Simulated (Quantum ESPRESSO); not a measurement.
# Bands by layer and vacuum level of the (311) face of fcc Al (9-atom slab), part 6 of 9

Wanted: the bands by layer, the work function or ionisation potential, and valence spectra of the (311) face of fcc Al (9-atom slab).

Quantum ESPRESSO 7.5; DFT, PBEsol, plane waves, ultrasoft GBRV pseudopotentials, scalar-relativistic.

So far, work function, upper face (eV): step 5 (planar potential and vacuum level) 4.36.

### Step 7. Bands by layer (continued)

States with weight above 0.08 nearest the zero at (½,0) of the zone, within the window kept, -8.0 to 2.5 eV (levels that the program groups as degenerate share a row):

| E (eV) | weight, total | weight, top | weight, middle |
| --- | --- | --- | --- |
| -2.21 | 1.00 | 0.40 | 0.17 |
| -1.62 | 1.00 | 0.40 | 0.15 |
| -0.69 | 1.00 | 0.29 | 0.41 |
| -0.56 | 1.00 | 0.37 | 0.25 |
| -0.30 | 1.00 | 0.38 | 0.23 |
| -0.25 | 1.00 | 0.40 | 0.18 |
| 1.11 | 1.00 | 0.35 | 0.26 |
| 1.14 | 1.00 | 0.35 | 0.24 |
| 1.55 | 1.00 | 0.39 | 0.21 |
| 1.81 | 1.00 | 0.39 | 0.20 |

States with weight above 0.08 nearest the zero at Γ of the zone, within the window kept, -8.0 to 2.5 eV (levels that the program groups as degenerate share a row):

| E (eV) | weight, total | weight, top | weight, middle |
| --- | --- | --- | --- |
| -3.46 | 1.00 | 0.39 | 0.14 |
| -3.05 | 1.00 | 0.35 | 0.27 |
| -2.37 | 1.00 | 0.34 | 0.30 |
| -2.00 | 1.00 | 0.37 | 0.25 |
| -0.90 | 1.00 | 0.41 | 0.12 |
| -0.74 | 1.00 | 0.34 | 0.22 |
| -0.37 | 1.00 | 0.33 | 0.24 |
| 1.03 | 1.00 | 0.40 | 0.17 |
| 1.54 | 1.00 | 0.38 | 0.20 |
| 2.27 | 1.00 | 0.38 | 0.20 |

States with weight above 0.08 nearest the zero at (0,½) of the zone, within the window kept, -8.0 to 2.5 eV (levels that the program groups as degenerate share a row):

| E (eV) | weight, total | weight, top | weight, middle |
| --- | --- | --- | --- |
| -7.14 | 1.00 | 0.35 | 0.29 |
| -7.05 | 1.00 | 0.34 | 0.30 |
| -5.46 | 1.00 | 0.32 | 0.31 |
| -5.28 | 1.00 | 0.35 | 0.25 |
| -3.31 | 1.00 | 0.39 | 0.20 |
| -3.18 | 1.00 | 0.41 | 0.16 |
| -1.66 | 1.00 | 0.40 | 0.19 |
| -0.90 | 1.00 | 0.37 | 0.25 |
| 1.02 | 1.00 | 0.37 | 0.23 |
| 1.45 | 1.00 | 0.39 | 0.19 |

States with weight above 0.08 nearest the zero at (½,½) of the zone, within the window kept, -8.0 to 2.5 eV (levels that the program groups as degenerate share a row):

| E (eV) | weight, total | weight, top | weight, middle |
| --- | --- | --- | --- |
| -2.21 | 1.00 | 0.40 | 0.17 |
| -1.62 | 1.00 | 0.40 | 0.15 |
| -0.69 | 1.00 | 0.29 | 0.41 |
| -0.56 | 1.00 | 0.37 | 0.25 |
| -0.30 | 1.00 | 0.38 | 0.23 |
| -0.25 | 1.00 | 0.40 | 0.18 |
| 1.11 | 1.00 | 0.35 | 0.26 |
| 1.14 | 1.00 | 0.35 | 0.24 |
| 1.55 | 1.00 | 0.39 | 0.21 |
| 1.81 | 1.00 | 0.39 | 0.20 |

### Step 8. Constant-energy maps: self-consistent run

Analysers record intensity over the zone at fixed energy, so the same weights are taken on a square grid of wave vectors.

Contents of scf.in:

```
&control
  calculation = 'scf'
  prefix = 'pes'
  outdir = './tmp'
  pseudo_dir = './pp'
  tprnfor = .true.
/
&system
  ibrav = 0
  nat = 9
  ntyp = 1
  ecutwfc = 40.0
  ecutrho = 200.0
  occupations = 'smearing'
  nbnd = 23
  smearing = 'fd'
  degauss = 0.00367
/
&electrons
  conv_thr = 9e-09
  mixing_beta = 0.3
  electron_maxstep = 120
  mixing_mode = 'local-TF'
/
ATOMIC_SPECIES
Al 26.9815 al_pbesol_v1.uspp.F.UPF
CELL_PARAMETERS angstrom
 2.863506460 0.000000000 0.000000000
 -4.295259700 4.748587130 0.000000000
 0.000000000 0.000000000 25.768024610
ATOMIC_POSITIONS crystal
Al 0.637243520 0.758162350 0.687110760
Al 0.454201050 0.302800700 0.644564870
Al 0.272228070 0.848152050 0.593479260
Al 0.090909090 0.393939390 0.547384430
Al 0.909090910 0.939393940 0.500000000
Al 0.727272730 0.484848480 0.452615570
Al 0.545948820 0.030632550 0.406520710
Al 0.363981570 0.575987710 0.355435160
Al 0.180941950 0.120627960 0.312889340
K_POINTS automatic
18 18 1 0 0 0
```

Command:

```
OMP_NUM_THREADS=1 mpirun -n 8 pw.x -nk 8 -in scf.in > scf.out
```

The program printed:

```text
[banner, memory and clock lines left out]
Program PWSCF v.7.5 starts

          URL

     Message from routine setup:
     using ibrav=0 with symmetry is DISCOURAGED, use correct ibrav instead

     G-vector sticks info

     bravais-lattice index     =            0
     lattice parameter (alat)  =       5.4112  a.u.
     unit-cell volume          =    2364.5054 (a.u.)^3
     number of atoms/cell      =            9
     number of atomic types    =            1
     number of electrons       =        27.00
     number of Kohn-Sham states=           23
     kinetic-energy cutoff     =      40.0000  Ry
     charge density cutoff     =     200.0000  Ry
     scf convergence threshold =      9.0E-09
     mixing beta               =       0.3000
     number of iterations used =            8  local-TF  mixing
     Exchange-correlation= SLA  PW   PSX  PSC
                           (   1   4  10   8   0   0   0)

     celldm(1)=   5.411243  celldm(2)=   0.000000  celldm(3)=   0.000000
     celldm(4)=   0.000000  celldm(5)=   0.000000  celldm(6)=   0.000000

     crystal axes: (cart. coord. in units of alat)
               a(1) = (   1.000000   0.000000   0.000000 )
               a(2) = (  -1.500000   1.658312   0.000000 )
               a(3) = (   0.000000   0.000000   8.998766 )

     reciprocal axes: (cart. coord. in units 2 pi/alat)
               b(1) = (  1.000000  0.904534 -0.000000 )
               b(2) = (  0.000000  0.603023  0.000000 )
               b(3) = (  0.000000 -0.000000  0.111126 )

     PseudoPot. # 1 for Al read from file:
     ./pp/al_pbesol_v1.uspp.F.UPF
     Pseudo is Ultrasoft + core correction, Zval =  3.0
     Generated by new atomic code, or converted to UPF format
     Using radial grid of  893 points,  3 beta functions with:
                l(1) =   0
                l(2) =   1
                l(3) =   2
     Q(r) pseudized with  8 coefficients,  rinner =    0.900   0.900   0.900
                                                       0.900   0.900

     atomic species   valence    mass     pseudopotential
     Al                3.00    26.98150     Al( 1.00)

      2 Sym. Ops. (no inversion) found

   Cartesian axes

     site n.     atom                  positions (alat units)
         1        Al     tau(   1) = (  -0.5000000   1.2572697   6.1831490  )
         2        Al     tau(   2) = (  -0.0000000   0.5021380   5.8002884  )
         3        Al     tau(   3) = (  -1.0000000   1.4065007   5.3405810  )
         4        Al     tau(   4) = (  -0.5000000   0.6532744   4.9257844  )
         5        Al     tau(   5) = (  -0.5000000   1.5578082   4.4993830  )
         6        Al     tau(   6) = (   0.0000000   0.8040301   4.0729816  )
         7        Al     tau(   7) = (   0.5000000   0.0507983   3.6581847  )
         8        Al     tau(   8) = (  -0.5000000   0.9551673   3.1984778  )
         9        Al     tau(   9) = (   0.0000000   0.2000388   2.8156180  )

     number of k points=    91  Fermi-Dirac smearing, width (Ry)=  0.0037
                       cart. coord. in units 2pi/alat
        k(    1) = (   0.0000000   0.0000000   0.0000000), wk =   0.0061728
        k(    2) = (   0.0000000   0.0335013   0.0000000), wk =   0.0123457
        k(    3) = (   0.0000000   0.0670025   0.0000000), wk =   0.0123457
        k(    4) = (   0.0000000   0.1005038   0.0000000), wk =   0.0123457
        k(    5) = (   0.0000000   0.1340051   0.0000000), wk =   0.0123457
        k(    6) = (   0.0000000   0.1675063   0.0000000), wk =   0.0123457
        k(    7) = (   0.0000000   0.2010076   0.0000000), wk =   0.0123457
        k(    8) = (   0.0000000   0.2345089   0.0000000), wk =   0.0123457
        k(    9) = (   0.0000000   0.2680101   0.0000000), wk =   0.0123457
        k(   10) = (   0.0000000  -0.3015114   0.0000000), wk =   0.0061728
        k(   11) = (   0.0555556   0.0502519   0.0000000), wk =   0.0246914
        k(   12) = (   0.0555556   0.0837532   0.0000000), wk =   0.0246914
        k(   13) = (   0.0555556   0.1172544   0.0000000), wk =   0.0246914
        k(   14) = (   0.0555556   0.1507557   0.0000000), wk =   0.0246914
        k(   15) = (   0.0555556   0.1842570   0.0000000), wk =   0.0246914
        k(   16) = (   0.0555556   0.2177582   0.0000000), wk =   0.0246914
[...]
k(   84) = (   0.4444444   0.2345089   0.0000000), wk =   0.0246914
        k(   85) = (   0.4444444   0.2680101   0.0000000), wk =   0.0246914
        k(   86) = (   0.4444444   0.3015114   0.0000000), wk =   0.0123457
        k(   87) = (  -0.5000000  -0.4522671   0.0000000), wk =   0.0123457
        k(   88) = (  -0.5000000  -0.4187659   0.0000000), wk =   0.0246914
        k(   89) = (  -0.5000000  -0.3852646   0.0000000), wk =   0.0246914
        k(   90) = (  -0.5000000  -0.3517633   0.0000000), wk =   0.0246914
        k(   91) = (  -0.5000000  -0.3182621   0.0000000), wk =   0.0246914

     Dense  grid:   112915 G-vectors     FFT dimensions: (  25,  60, 225)

     Smooth grid:    80763 G-vectors     FFT dimensions: (  24,  50, 200)

     Initial potential from superposition of free atoms

     starting charge      26.9788, renormalised to      27.0000

     negative rho (up, down):  2.510E-04 0.000E+00
     Starting wfcs are   36 randomized atomic wfcs

     per-process dynamical memory:   126.7 Mb

     Self-consistent Calculation

     iteration #  1     ecut=    40.00 Ry     beta= 0.30
     Davidson diagonalization with overlap
     ethr =  1.00E-02,  avg # of iterations =  3.2

     negative rho (up, down):  1.420E-05 0.000E+00

     total energy              =     -59.88247500 Ry
     estimated scf accuracy    <       0.77905835 Ry

     iteration #  2     ecut=    40.00 Ry     beta= 0.30
     Davidson diagonalization with overlap
     ethr =  2.89E-03,  avg # of iterations =  1.0

     negative rho (up, down):  9.122E-06 0.000E+00

     total energy              =     -59.80741069 Ry
     estimated scf accuracy    <       0.49230134 Ry

     iteration #  3     ecut=    40.00 Ry     beta= 0.30
     Davidson diagonalization with overlap
     ethr =  1.82E-03,  avg # of iterations =  1.3

     total energy              =     -59.83953544 Ry
     estimated scf accuracy    <       0.01755881 Ry

     iteration #  4     ecut=    40.00 Ry     beta= 0.30
     Davidson diagonalization with overlap
     ethr =  6.50E-05,  avg # of iterations =  8.0

     negative rho (up, down):  8.920E-04 0.000E+00

     total energy              =     -59.83753483 Ry
     estimated scf accuracy    <       0.01491063 Ry

[...]
-2.3589  -2.0020  -1.7644  -0.7135  -0.3654   0.0016   0.9438   1.5943
     2.4847   3.3373   4.0149   4.3661   5.1328   5.2771   5.4586

          k = 0.0000 0.0670 0.0000 ( 10164 PWs)   bands (ev):

    -9.8650  -9.0227  -7.7780  -6.0930  -4.8389  -4.2298  -3.8150  -2.8350
    -2.1012  -1.8468  -1.2919  -0.9307  -0.0094   0.0319   1.1564   1.5726
     2.6189   3.3748   3.9943   4.4173   5.2267   5.3604   5.7597

          k = 0.0000 0.1005 0.0000 ( 10142 PWs)   bands (ev):

    -9.7641  -8.9230  -7.6811  -6.0097  -5.4388  -4.6656  -3.9005  -3.3806
    -1.9040  -1.5821  -1.2300  -0.4089  -0.0720   0.5170   1.0143   2.0888
     2.8535   2.9674   4.4899   4.5903   5.0224   5.4679   5.6799

          k = 0.0000 0.1340 0.0000 ( 10160 PWs)   bands (ev):

    -9.6230  -8.7838  -7.5467  -6.0584  -5.8383  -5.2002  -3.9366  -3.8033
    -2.1423  -1.7398  -0.4562  -0.2767   0.3133   0.5140   1.6646   2.2321
     2.6559   3.4315   4.5135   4.6830   5.2875   5.5944   5.8373

          k = 0.0000 0.1675 0.0000 ( 10140 PWs)   bands (ev):

    -9.4419  -8.6055  -7.3765  -6.5617  -5.7242  -5.7129  -4.4053  -3.7372
    -2.5542  -1.6626  -0.6498   0.3534   0.4330   1.2380   2.0240   2.4577
     2.6680   4.0958   4.2516   4.8267   5.6601   5.7469   6.1749

          k = 0.0000 0.2010 0.0000 ( 10132 PWs)   bands (ev):

    -9.2210  -8.3893  -7.1779  -7.0515  -6.1853  -5.5997  -4.8030  -3.7352
    -2.8240  -1.6441  -0.9135   0.2926   1.3029   1.7886   2.1369   2.6735
     3.2998   3.9889   4.7911   5.1059   5.5765   6.0046   6.1659

          k = 0.0000 0.2345 0.0000 ( 10114 PWs)   bands (ev):

    -8.9607  -8.1399  -7.5003  -6.9995  -6.5628  -5.6467  -4.9572  -3.9165
    -2.8373  -1.8112  -0.9617   0.1669   1.7416   2.2323   2.5181   3.0635
     3.9127   4.1744   4.9030   5.5088   5.7839   6.1134   6.2748

          k = 0.0000 0.2680 0.0000 ( 10122 PWs)   bands (ev):

[...]
4.0260   4.6112   5.0970   5.1332   5.6883   5.8795   6.3118

          k = 0.0000-0.3015 0.0000 ( 10104 PWs)   bands (ev):

[...]
4.1288   4.4897   4.8874   4.9279   5.8004   5.8540   6.1105

          k = 0.0556 0.0503 0.0000 ( 10164 PWs)   bands (ev):

[...]
2.5933   3.5324   3.8903   4.4362   5.2883   5.3566   5.6753

          k = 0.0556 0.0838 0.0000 ( 10160 PWs)   bands (ev):

[...]
2.7620   3.2043   4.3064   4.5110   5.1980   5.4619   5.7308

          k = 0.0556 0.1173 0.0000 ( 10170 PWs)   bands (ev):

[...]
2.8008   3.1619   4.5962   4.7661   5.0438   5.5757   5.7551

          k = 0.0556 0.1508 0.0000 ( 10151 PWs)   bands (ev):

[...]
2.6950   3.7861   4.4174   4.7898   5.5105   5.6897   5.8817

          k = 0.0556 0.1843 0.0000 ( 10146 PWs)   bands (ev):

[...]
2.9238   4.1154   4.4949   4.9662   5.6814   5.7449   5.9776

          k = 0.0556 0.2178 0.0000 ( 10128 PWs)   bands (ev):

[...]
3.7288   4.0092   4.9169   5.2105   5.5685   5.8546   6.1806

          k = 0.0556 0.2513 0.0000 ( 10103 PWs)   bands (ev):

[...]
k = 0.0556-0.0168 0.0000 ( 10162 PWs)   bands (ev):

[...]
k = 0.1111-0.0670 0.0000 ( 10168 PWs)   bands (ev):

[...]
k = 0.1111-0.0335 0.0000 ( 10138 PWs)   bands (ev):

[...]
k = 0.1667-0.1173 0.0000 ( 10146 PWs)   bands (ev):

[...]
k = 0.1667-0.0838 0.0000 ( 10132 PWs)   bands (ev):

[...]
k = 0.1667-0.0503 0.0000 ( 10140 PWs)   bands (ev):

[...]
k = 0.1667-0.0168 0.0000 ( 10151 PWs)   bands (ev):

[...]
k = 0.2222-0.1005 0.0000 ( 10122 PWs)   bands (ev):

[...]
k = 0.2222-0.0670 0.0000 ( 10121 PWs)   bands (ev):

[...]
k = 0.2222-0.0335 0.0000 ( 10136 PWs)   bands (ev):

[...]
k = 0.2778-0.0503 0.0000 ( 10113 PWs)   bands (ev):

[...]
k = 0.2778-0.0168 0.0000 ( 10125 PWs)   bands (ev):

[...]
k = 0.4444 0.4690 0.0000 ( 10024 PWs)   bands (ev):

[...]
k = 0.4444 0.5025 0.0000 ( 10046 PWs)   bands (ev):

[...]
k = 0.4444 0.5360 0.0000 ( 10037 PWs)   bands (ev):

[...]
k = 0.4444 0.5695 0.0000 ( 10054 PWs)   bands (ev):

[...]
k = 0.4444 0.6030 0.0000 ( 10061 PWs)   bands (ev):

[...]
k = 0.4444 0.2345 0.0000 ( 10036 PWs)   bands (ev):

[...]
1.8215   2.3501   2.4662   3.2168   3.2703   3.7504   4.0870

          k = 0.4444 0.2680 0.0000 ( 10020 PWs)   bands (ev):

[...]
2.1023   2.3720   2.6369   2.8915   3.0832   3.5944   3.8265

          k = 0.4444 0.3015 0.0000 (  9996 PWs)   bands (ev):

[...]
2.0738   2.4304   2.5112   2.7517   3.0646   3.5223   3.9704

          k =-0.5000-0.4523 0.0000 ( 10042 PWs)   bands (ev):

[...]
1.9507   1.9860   2.3993   2.6553   3.7604   3.8444   4.2736

          k =-0.5000-0.4188 0.0000 ( 10040 PWs)   bands (ev):

    -5.2615  -4.9116  -4.4466  -4.0916  -3.2390  -2.9136  -2.5177  -1.8367
    -1.6511  -1.4026  -1.3019  -0.5782  -0.0906   0.4153   0.6149   0.7586
     1.6272   2.3122   2.4561   2.6536   3.4874   3.5851   4.0491

          k =-0.5000-0.3853 0.0000 ( 10041 PWs)   bands (ev):

    -5.3785  -4.6802  -4.5585  -3.8703  -3.3498  -2.9463  -2.7276  -2.1189
    -1.7185  -1.3542  -0.9756  -0.4859   0.0308   0.4188   0.6075   1.1915
     1.4846   2.2965   2.5794   2.7834   2.9151   3.2596   3.7218

          k =-0.5000-0.3518 0.0000 ( 10050 PWs)   bands (ev):

    -5.4566  -4.6356  -4.4108  -3.6321  -3.4322  -3.3233  -2.6915  -2.2862
    -1.7883  -1.4925  -0.6913  -0.3416   0.1786   0.5354   0.7206   1.3977
     1.7730   2.0494   2.3650   2.4393   2.7800   3.1659   3.7288

          k =-0.5000-0.3183 0.0000 ( 10035 PWs)   bands (ev):

    -5.4957  -4.6737  -4.1102  -3.7670  -3.4536  -3.2862  -2.9676  -2.0996
    -1.8792  -1.6946  -0.4721  -0.2975   0.1988   0.6700   1.1863   1.3923
     1.5945   2.0381   2.2136   2.2724   2.6356   3.0561   3.6469

     the Fermi energy is     0.8440 ev

!    total energy              =     -59.83715767 Ry
     estimated scf accuracy    <          7.1E-10 Ry
     smearing contrib. (-TS)   =      -0.00235050 Ry
     internal energy E=F+TS    =     -59.83480717 Ry

     The total energy is F=E-TS. E is the sum of the following terms:
     one-electron contribution =    -472.39326785 Ry
     hartree contribution      =     242.80309115 Ry
     xc contribution           =     -37.85674428 Ry
     ewald contribution        =     207.61211381 Ry

     convergence has been achieved in  18 iterations

     negative rho (up, down):  3.231E-04 0.000E+00

     Forces acting on atoms (cartesian axes, Ry/au):

     atom    1 type  1   force =     0.00000000   -0.00006149   -0.00156190
     atom    2 type  1   force =     0.00000000    0.00055987   -0.00071765
     atom    3 type  1   force =     0.00000000   -0.00007238   -0.00117181
     atom    4 type  1   force =     0.00000000   -0.00075745    0.00247995
     atom    5 type  1   force =     0.00000000    0.00000091    0.00000031
     atom    6 type  1   force =     0.00000000    0.00075555   -0.00248051
     atom    7 type  1   force =     0.00000000    0.00007252    0.00117188
     atom    8 type  1   force =     0.00000000   -0.00055940    0.00071783
     atom    9 type  1   force =     0.00000000    0.00006188    0.00156190

     Total force =     0.004769     Total SCF correction =     0.000032

     XML data file, charge density, pseudopotentials, collected wavefunctions

                                        0.00s GPU  (    1180 calls)
```

It took 1.8 min on 8 MPI ranks of Arm Neoverse V2, shared host.

(Part 6 of 9 ends here.)

[Logs are printed without paths, hosts, clocks, repeated set-up lines and the standing remarks that a program may print on its own settings, such as how far it seeks lower states.]

[Hosts, paths, dates, database ids (printed as entryN), source tags and the programs' standing remarks are cut or masked in the printed files.]

[Maps of the electrostatic potential energy from the unnamed code leave out the sawtooth potential of an applied field or a dipole correction, so their vacuum need not be flat; work functions include it.]
